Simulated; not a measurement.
# The self-interstitial Li_i (8-fold void) in LiF (Fm-3m) at charge −1, part 2 of 2

One charge state (−1) of a self-interstitial in LiF (Fm-3m), run in a cell of 54 host atoms with 1 Li put in.

Plane-wave PAW DFT, PBEsol and HSE06; relaxation and single points of a defect supercell at fixed charge in a uniform background.

So far: Starting point; Relaxation, PBEsol.

### Step 3. Geometry, HSE06

Level of this step: plane-wave PAW DFT, HSE06; relaxation of all atoms of a supercell at fixed charge in a uniform background; PAW set soft_1.

A change of functional changes the forces, most of all where a carrier localises, so the structure is relaxed again under HSE06.

The sampling is now the zone centre alone.

File qm1.hrelax/input.yaml:

```yaml
crystal:
  checkpoint: "../qm1.relax.run"
  host: checkpoint
total_charge: -1
basis:
  ecutwfc: 420
  xc_grid: 2
hamiltonian:
  xc: hse06
  pseudopotentials: { kind: paw, paw: { folder: soft_1 } }
kpoints:
  mp_grid: { grid: [1, 1, 1] }
scf:
  occupations: { method: fixed }
  max_iter: 60
output:
  forces: true
  charged_corrections:
    epsilon: 2.09
    static_epsilon: 9.46
    defect_position: [0.083333, 0.75, 0.75]
relax:
  f_tol: 0.03
  max_steps: 40
  escape_saddle: false
checkpoint:
  read: "../qm1.relax.run"
  write: "../qm1.hrelax.run"
  compress: false
  write_wavefunctions: true
  write_every: 100000
```

The run is started by

```console
$ dft run input.yaml --threads 4 --pin off --max-ram 14131MiB --backend cpu --events-out ev --progress --plain --runs-dir out
```

Numbers of over 12 decimals in the logs are rounded to 6 here.

Output:

```text
[...]
Warning: checkpoint.read: hamiltonian.xc differs: saved pbesol, current hse06; the SCF iterates under this deck's functional from the saved state
crystal.checkpoint: the structure is that of <dir>, a `relax` run, at its step 17: its result, under pbesol at a charge of -1 e; 55 atoms read, 0 with a starting moment; this deck's functional is hse06; crystal.structure_sha256 for this input is
exact exchange: scf.exx.singularity resolves to wigner_seitz, which cuts the screened interaction at the faces of the exchange supercell's Wigner-Seitz cell, so that each pair interacts once, at the shortest of its separations (the periodic images that this [...]
[...]
davidson cushion auto → on  (no smearing: the cushion is to keep the highest requested band from converging to the state above it; pin scf.eigensolver.cushion to override)
Crystal: 55 atoms, lattice volume = 434.138 Å³
Basis set: ecut = 420 eV, 8441 PW (Γ), exchange–correlation on 120×120×120 points (8 copies of the dense FFT grid, shifted against one another)
Bands: 192, of which v1, the nominal top of the filled ones, is band 137 counted from 1 (136 counted from 0)
Symmetry: 1 space group operations
[...]
k-points: 1
[...]
iter 1 solved again at ethr=2.20e-4 eV; its pass at ethr=1.00e-1 eV (dr2=6.02e-1 eV) is discarded
[...]
SCF iter   7: F=-27625.780841 eV  HF=-27625.780841 eV  |F-HF|=3.85e-8  |Δ(HF+E_count)|=   2.45e-7  Δρ=6.34e-6  dr2=8.94e-8  ethr=1.57e-9  ⟨swp⟩=4.0  Hψ=518  notcnv=0
SCF 1 converged in 7 iterations: F = -27625.780841 eV  dr2 = 8.94e-8
[...]
Exchange kernel: α = 0.2500, screened, ω = 0.2079 Å⁻¹, Wigner–Seitz truncation, v(0) = 756.1773 eV·Å³, q-mesh 1×1×1, nearest image of the exchange supercell L = 8.50 Å, pair-density grid 36×36×36, without the augmentation charges, whose exchange is taken in [...]
Frozen-core exchange: fock
[...]
SCF iter   6: F=-27624.498252 eV  HF=-27624.498286 eV  |F-HF|=3.45e-5  |Δ(HF+E_count)|=   1.26e-4  Δρ=7.38e-5  dr2=2.36e-5  ethr=1.59e-7  ⟨swp⟩=4.0  Hψ=522  notcnv=0
SCF 2 stopped early in 6 iterations: F = -27624.498252 eV  dr2 = 2.36e-5
  Residual-converged pass: ⟨swp⟩=4.0  Hψ=529  notcnv=0  max |occ|·‖R‖ = 6.3e-6 eV (tolerance 6.7e-6 eV)  dr2=2.39e-5  dr2_onsite=1.46e-6  max |Δocc| = 0.0e0
hybrid outer 1: dexx = +7.207e-2 eV, tail = 1.68e-4 eV
SCF iter   1: F=—  HF=-27624.500149 eV  |F-HF|=—  |Δ(HF+E_count)|=         —  Δρ=4.81e-5  dr2=8.80e-6  ethr=3.06e-7  ⟨swp⟩=4.0  Hψ=457  notcnv=0
[...]
SCF iter   4: F=-27624.500153 eV  HF=-27624.500153 eV  |F-HF|=5.06e-8  |Δ(HF+E_count)|=   3.74e-7  Δρ=5.07e-6  dr2=8.00e-8  ethr=1.96e-10  ⟨swp⟩=4.0  Hψ=560  notcnv=0
SCF 3 converged in 4 iterations: F = -27624.500153 eV  dr2 = 8.00e-8
[...]
hybrid outer 2: dexx = +4.268e-6 eV, tail = 2.04e-7 eV, Δε = 2.83e-3 eV (about 1.06e-4 eV left of the loop's levels), ΔF = 4.45e-3 eV/Å (tail 1.93e-3)
relax step   1: F+E_penalty+E_count = -27624.50015354 eV  Δ(F+E_penalty+E_count) = +0.000e0 eV  max|allowed force component| = 1.224e-1 eV/Å  Δτ_max = 0.0000 Å  (17 SCF iters, accepted)
[...]
relax step   2: F+E_penalty+E_count = -27624.50726265 eV  Δ(F+E_penalty+E_count) = -7.109e-3 eV  max|allowed force component| = 7.032e-2 eV/Å  Δτ_max = 0.0085 Å  (10 SCF iters, dr2 threshold 9.37e-7 eV, accepted)
[...]
relax step   3: F+E_penalty+E_count = -27624.51285270 eV  Δ(F+E_penalty+E_count) = -5.590e-3 eV  max|allowed force component| = 1.817e-2 eV/Å  Δτ_max = 0.0148 Å  (11 SCF iters, accepted)
hybrid SCF converged: 2 outer / 11 inner (+0 warm-up), last move |dexx| = 4.81e-6 eV, tail = 1.60e-7 eV
Stability not checked: this state was not tested for a lower state beside it, because the functional holds exact exchange (a hybrid, or Hartree-Fock), whose exchange loop this test does not read (fock_operator; see scf.lower_state_search)
Free energy (F): -27624.512853 eV
[...]
Internal energy: -27624.512853 eV  (E = F + TS)
E sigma→0 (E₀):  -27624.512853 eV
Fermi energy:    9.139474 eV
[...]
--- Forces (eV/Å), atoms counted from 1 ---
  atom   1  Li    -0.00074636    -0.00217637    -0.00219066
  atom   2  F      0.00501882     0.00249204     0.00255467
  [... 2 atoms left out ...]
  atom   5  Li     0.00539174    -0.00108388     0.00544325
  [... 6 atoms left out ...]
  atom  12  F      0.00432630    -0.01792874     0.00507961
  atom  13  Li     0.00534417     0.00540273    -0.00096111
  [... 2 atoms left out ...]
  atom  16  F      0.00429242     0.00539921    -0.01774534
  atom  17  Li     0.01569213     0.01545238     0.01569376
  atom  18  F      0.01138350     0.01233527     0.01230427
  [... 16 atoms left out ...]
  atom  35  Li     0.00011741     0.00498632     0.00534839
  [... 13 atoms left out ...]
  atom  49  Li    -0.00114978    -0.00024431     0.00083645
  [... 4 atoms left out ...]
  atom  54  F     -0.01735130     0.00560257     0.00556632
  atom  55  Li    -0.01465533    -0.01609006    -0.01619724
  max |Σ_I F_I| component: 2.62e-4 eV/Å
--- Charged-cell corrections in eV (Makov–Payne, q = -1.000 e, ε = 9.460) ---
[...]
E_corr1          = +0.290309  (monopole, q²α_M/2εL)
[...]
--- Band table (eV) ---
[...]
guard bands above this table: 18 of the run's 192 bands. The solve was not asked for them (output.publish_guard_bands: true or output.eigenvalues: true publishes all)
--- Relaxed structure (3 steps of the walk, 3 accepted, 0 SCFs on fresh bases) ---
  F+E_penalty+E_count = -27624.51285270 eV   max|allowed force component| = 1.817e-2 eV/Å
  atoms:
    - { symbol: Li, position: [0.002203, 0.003272, 0.003124] }
    - { symbol: F, position: [0.169936, 0.167595, 0.167442] }
    [... 2 atoms left out ...]
    - { symbol: Li, position: [-0.001038, 0.022669, 0.664605] }
    [... 6 atoms left out ...]
    - { symbol: F, position: [0.193120, 0.507225, 0.859284] }
    - { symbol: Li, position: [-0.001041, 0.664750, 0.022522] }
    [... 2 atoms left out ...]
    - { symbol: F, position: [0.193095, 0.859447, 0.507055] }
    - { symbol: Li, position: [-0.049560, 0.615817, 0.615686] }
    - { symbol: F, position: [0.173231, 0.839296, 0.839139] }
    [... 16 atoms left out ...]
    - { symbol: Li, position: [0.357046, 0.664546, 0.664414] }
    [... 13 atoms left out ...]
    - { symbol: Li, position: [0.680520, 0.667752, -0.010715] }
    [... 4 atoms left out ...]
    - { symbol: F, position: [0.841028, 0.858855, 0.858697] }
    - { symbol: Li, position: [0.054258, 0.719616, 0.719462] }
```

Elapsed: 80 s, on 4 threads of Arm Neoverse V1, shared host; peak memory 0.95 GiB.

Relaxation path:

```
step  energy less that of the first step (eV)  largest force component (eV/Å)
   1                                   0.0000                          0.1224
   2                                  -0.0071                          0.0703
   3                                  -0.0127                          0.0182
```

The atoms that moved most (Å):

```
atom      dx      dy      dz  length
 F18   0.013   0.013   0.013   0.023
 F46  -0.013  -0.013  -0.013   0.022
 F54   0.013   0.012   0.012   0.021
 F16   0.012   0.011   0.012   0.020
 F52  -0.012  -0.012  -0.011   0.020
 F48  -0.012  -0.011  -0.012   0.020
 F12   0.012   0.012   0.011   0.020
 F10  -0.012  -0.012  -0.011   0.020
```

The largest force component ends at 0.0182 eV/Å, within the tolerance of 0.03 eV/Å. The energy fell by 0.01 eV.

Neighbours of Li55 at the end:

```
atom  distance (Å)
 F16         1.786
 F12         1.786
 F54         1.788
Li17         2.161
Li35         2.207
 Li5         2.209
Li13         2.209
 F18         2.487
```

### Step 4. Single point on the relaxed structure

This run also reports how far each state near the gap is spread.

File qm1.hyb/input.yaml:

```yaml
crystal:
  checkpoint: "../qm1.hrelax.run"
  host: checkpoint
total_charge: -1
basis:
  ecutwfc: 420
  xc_grid: 2
hamiltonian:
  xc: hse06
  pseudopotentials: { kind: paw, paw: { folder: soft_1 } }
kpoints:
  mp_grid: { grid: [1, 1, 1] }
scf:
  occupations: { method: fixed }
  max_iter: 60
output:
  forces: true
  charged_corrections:
    epsilon: 2.09
    static_epsilon: 9.46
    defect_position: [0.083333, 0.75, 0.75]
  eigenvalues: true
  eigenstates: { localisation: true }
  populations: true
checkpoint:
  read: "../qm1.hrelax.run"
  write: "../qm1.hyb.run"
  compress: false
  write_wavefunctions: false
  write_every: 100000
```

Output:

```text
[...]
Crystal: 55 atoms, lattice volume = 434.138 Å³
Basis set: ecut = 420 eV, 8441 PW (Γ), exchange–correlation on 120×120×120 points (8 copies of the dense FFT grid, shifted against one another)
Bands: 192, of which v1, the nominal top of the filled ones, is band 137 counted from 1 (136 counted from 0)
Symmetry: 1 space group operations
[...]
k-points: 1
[...]
Stability of the state it starts from, as read at its close in the unpolarized treatment: not read, because the functional holds exact exchange (a hybrid, or Hartree-Fock), whose exchange loop this test does not read (fock_operator)
[...]
Frozen-core exchange: fock
[...]
SCF iter   2: F=-27624.512853 eV  HF=-27624.512853 eV  |F-HF|=3.25e-8  |Δ(HF+E_count)|=   1.82e-8  Δρ=2.43e-6  dr2=3.86e-8  ethr=3.79e-11  ⟨swp⟩=5.0  Hψ=533  notcnv=0
SCF 1 converged in 2 iterations: F = -27624.512853 eV  dr2 = 3.86e-8
[...]
atom  49  Li    -0.00115899    -0.00022876     0.00084234
  [... 4 atoms left out ...]
  atom  54  F     -0.01670342     0.00637195     0.00638772
  atom  55  Li    -0.01472509    -0.01600868    -0.01615610
  max |Σ_I F_I| component: 1.71e-5 eV/Å
--- Charged-cell corrections in eV (Makov–Payne, q = -1.000 e, ε = 2.090 of the electrons, 9.460 with the ions) ---
[...]
E_corr1          = +1.314032  (monopole, q²α_M/2εL)
  F Makov-Payne    = n/a  (the rows are of the electrons' constant alone; dft place-levels tells what screens the charge)
[...]
--- Band table (eV) ---
[...]
--- Löwdin populations: 55 sites ---
  site symbol       q [e]
     0     Li      2.2136
     1      F      7.7476
  [... 2 atoms left out ...]
     4     Li      2.2232
  [... 6 atoms left out ...]
    11      F      7.7607
    12     Li      2.2232
  [... 2 atoms left out ...]
    15      F      7.7606
    16     Li      2.6599
    17      F      7.7464
  [... 16 atoms left out ...]
    34     Li      2.2234
  [... 13 atoms left out ...]
    48     Li      2.2551
  [... 4 atoms left out ...]
    53      F      7.7604
    54     Li      2.6598
  spilling = 0.005719 (of n_electrons = 274.000000)
[key lines of the parts left out:]
Free energy (F): -27624.512853 eV
Fermi energy:    9.139494 eV
```

Elapsed: 26 s, on 4 threads; peak memory 0.96 GiB.

States next to the filling edge at the first k-point, on the run's own zero (eigenstates.tsv). The participation number counts the atoms that a state is spread over, of 55; bands count from 0.

```
spin  band  energy (eV)  occupation  participation  largest share on  share
both   131       -0.481        2.00           17.4               F30   0.10
both   132       -0.426        2.00           14.2               F10   0.11
both   133       -0.386        2.00           11.0               F54   0.17
both   134       -0.385        2.00           11.0               F12   0.13
both   135       -0.285        2.00           16.0               F10   0.11
both   136        9.139        2.00           10.9              Li17   0.19
both   137       11.381        0.00           45.1               F20   0.05
both   138       11.745        0.00           21.3               Li3   0.09
both   139       11.745        0.00           21.3              Li33   0.09
both   140       12.496        0.00           42.2               F18   0.05
both   141       12.576        0.00           41.8               F38   0.04
```

Under HSE06 at the zone centre alone, the highest filled state is spread over 11 of 55 atoms, and the lowest empty one, 2.24 eV above it, is spread over 45 of 55 atoms.

Löwdin populations of the atoms near the centre, and their excess over far atoms of the same element, which can also hold differences between inequivalent host sites (the log counts sites from 0):

```
atom  distance from the centre (Å)  electrons  excess
Li55                          0.62      2.660   0.444
 F54                          1.73      7.760   0.010
 F12                          1.74      7.761   0.011
 F16                          1.74      7.761   0.011
 F18                          1.86      7.746  -0.004
Li13                          1.89      2.223   0.008
 Li5                          1.89      2.223   0.008
Li35                          1.90      2.223   0.008
```

### Step 5. Single point

The energy is taken again at one point at (¼, ¼, ¼), on the same structure.

The sampling is now one point at (¼, ¼, ¼).

qm1.hybq/input.yaml, as its differences from qm1.hyb/input.yaml of step 4:

```diff
@@ -11,3 +11,3 @@
 kpoints:
-  mp_grid: { grid: [1, 1, 1] }
+  mp_grid: { grid: [1, 1, 1], shift: [0.25, 0.25, 0.25] }
 scf:
@@ -22,7 +22,5 @@
   eigenvalues: true
-  eigenstates: { localisation: true }
-  populations: true
 checkpoint:
   read: "../qm1.hrelax.run"
-  write: "../qm1.hyb.run"
+  write: "../qm1.hybq.run"
   compress: false
```

Output:

```text
[...]
Warning: kpoints.mp_grid.shift: disabling space-group detection — at a shift other than 0 and half a step a hybrid functional's run that is held to the crystal's symmetry can end above its lowest state, and by default nothing tells of it, so the full k-mesh [...]
[...]
Crystal: 55 atoms, lattice volume = 434.138 Å³
Basis set: ecut = 420 eV, 8441 PW (Γ), exchange–correlation on 120×120×120 points (8 copies of the dense FFT grid, shifted against one another)
Bands: 192, of which v1, the nominal top of the filled ones, is band 137 counted from 1 (136 counted from 0)
Symmetry: 1 space group operations
k-points: 1
[...]
SCF iter   5: F=-27625.902479 eV  HF=-27625.902499 eV  |F-HF|=2.00e-5  |Δ(HF+E_count)|=   4.02e-4  Δρ=1.74e-4  dr2=9.12e-5  ethr=3.43e-8  ⟨swp⟩=4.0  Hψ=906  notcnv=0
SCF 1 stopped early in 5 iterations: F = -27625.902479 eV  dr2 = 9.12e-5
[...]
Frozen-core exchange: fock
[...]
E sigma→0 (E₀):  -27624.635360 eV
Fermi energy:    9.249548 eV
[...]
--- Forces (eV/Å), atoms counted from 1 ---
  atom   1  Li    -0.00229469     0.00140007     0.00137581
  atom   2  F      0.01189043     0.00515683     0.00518991
  [... 2 atoms left out ...]
  atom   5  Li    -0.01779782    -0.00196195    -0.01753461
  [... 6 atoms left out ...]
  atom  12  F      0.02064747     0.04921364     0.02100422
  atom  13  Li    -0.01784184    -0.01757735    -0.00183097
  [... 2 atoms left out ...]
  atom  16  F      0.02056251     0.02125905     0.04935828
  atom  17  Li     0.02521293     0.02569036     0.02594859
  atom  18  F      0.01167568     0.01280055     0.01276283
  [... 16 atoms left out ...]
  atom  35  Li    -0.00088640    -0.01849033    -0.01811373
  [... 13 atoms left out ...]
  atom  49  Li    -0.02011124    -0.00018387     0.01978366
  [... 4 atoms left out ...]
  atom  54  F      0.04914008     0.02111659     0.02113033
  atom  55  Li    -0.02511376    -0.02585599    -0.02596011
  max |Σ_I F_I| component: 7.63e-5 eV/Å
[...]
E_corr1          = +1.314032  (monopole, q²α_M/2εL)
[...]
--- Band table (eV) ---
[...]
[key lines of the parts left out:]
Free energy (F): -27624.635360 eV
```

It took 76 s on 4 threads; peak memory 1.1 GiB.

Under HSE06 at one point at (¼, ¼, ¼) the largest force component on this structure is 0.05 eV/Å. Filled and empty levels lie 2.30 eV apart.

From the caveats of place-levels on the HSE06 run of this state at one point at (¼, ¼, ¼), each cut to its opening words:

- charge −1: how wide its charge is, is not read beside other atoms or cores, and a band state would take no correction
- charge −1: its alignment with the host at atomic sites is doubtful: a part of the defect, Li at [0.9504, 0.6158, 0.6157], stands 2.79 Å off the defect's place or the [...]
- charge −1: its alignment with the host at atomic sites is doubtful: the mean over the far sites moves by -0.0833 eV from their farther parts to their nearer, more than [...]
- charge −1: its displacements don't fall off away from the defect: farther atoms stand 0.033 Å off the host's places

### Step 6. Summary of results

```
charge                                                                 : −1
total moment                                                           : none, the run has no spin polarisation
energy gained in the first finished relaxation of this state as set up : 3.11 eV, from the start as set up
largest displacement from the places given at the start (HSE06)        : 1.06 Å, counted against the far atoms
neighbours of Li55 (HSE06)                                             : F 1.79, F 1.79, F 1.79, Li 2.16, Li 2.21, Li 2.21, Li 2.21 Å
correction by place-levels, image charge and alignment (HSE06)         : 0.17 eV
highest filled state at the first k-point                              : spread over 11 of 55 atoms
lowest empty state at the first k-point                                : 2.24 eV above it, spread over 45 of 55 atoms
```

At charge −1 the cell relaxes by 3.11 eV from its start (a figure that depends in part on that start) in its first finished relaxation; after the last one (HSE06) atoms stand up to 1.06 Å from the places given at the start; at the first k-point the highest filled state is spread over 11 of 55 atoms and the lowest empty one lies 2.24 eV above it. place-levels (HSE06) holds charge −1 at 0 μB, and puts (0/−1) at 10.33 eV (no change of the lowest state) above the valence top, with a gap of 11.55 eV. The energy fell by 3.113 eV from the randomly displaced start; against the sites as typed, Li17 ends farthest off, by 1.04 Å, once the mean shift is taken out. Li55 ends 0.64 Å from where it was put, so the defect's name tells the start alone. Under HSE06, first to last step the energy falls by 0.013 eV; the largest move, 0.023 Å, is that of F18 and 1 other atom alike. Limits: one k-point off the zone centre stands for the whole zone; the images are only 8.5 Å apart.

[Logs are printed without paths, hosts, clocks, repeated set-up lines and the standing remarks that a program may print on its own settings, such as how far it seeks lower states.]

[Hosts, paths, dates, database ids (printed as entryN), source tags and the programs' standing remarks are cut or masked in the printed files.]

[A defect's name tells the site on which it was built; relaxed atoms can leave that site.]

[For some hosts the program warned that the k-mesh of the response run may be too coarse for force constants and the static dielectric constant; such warnings are not shown here.]
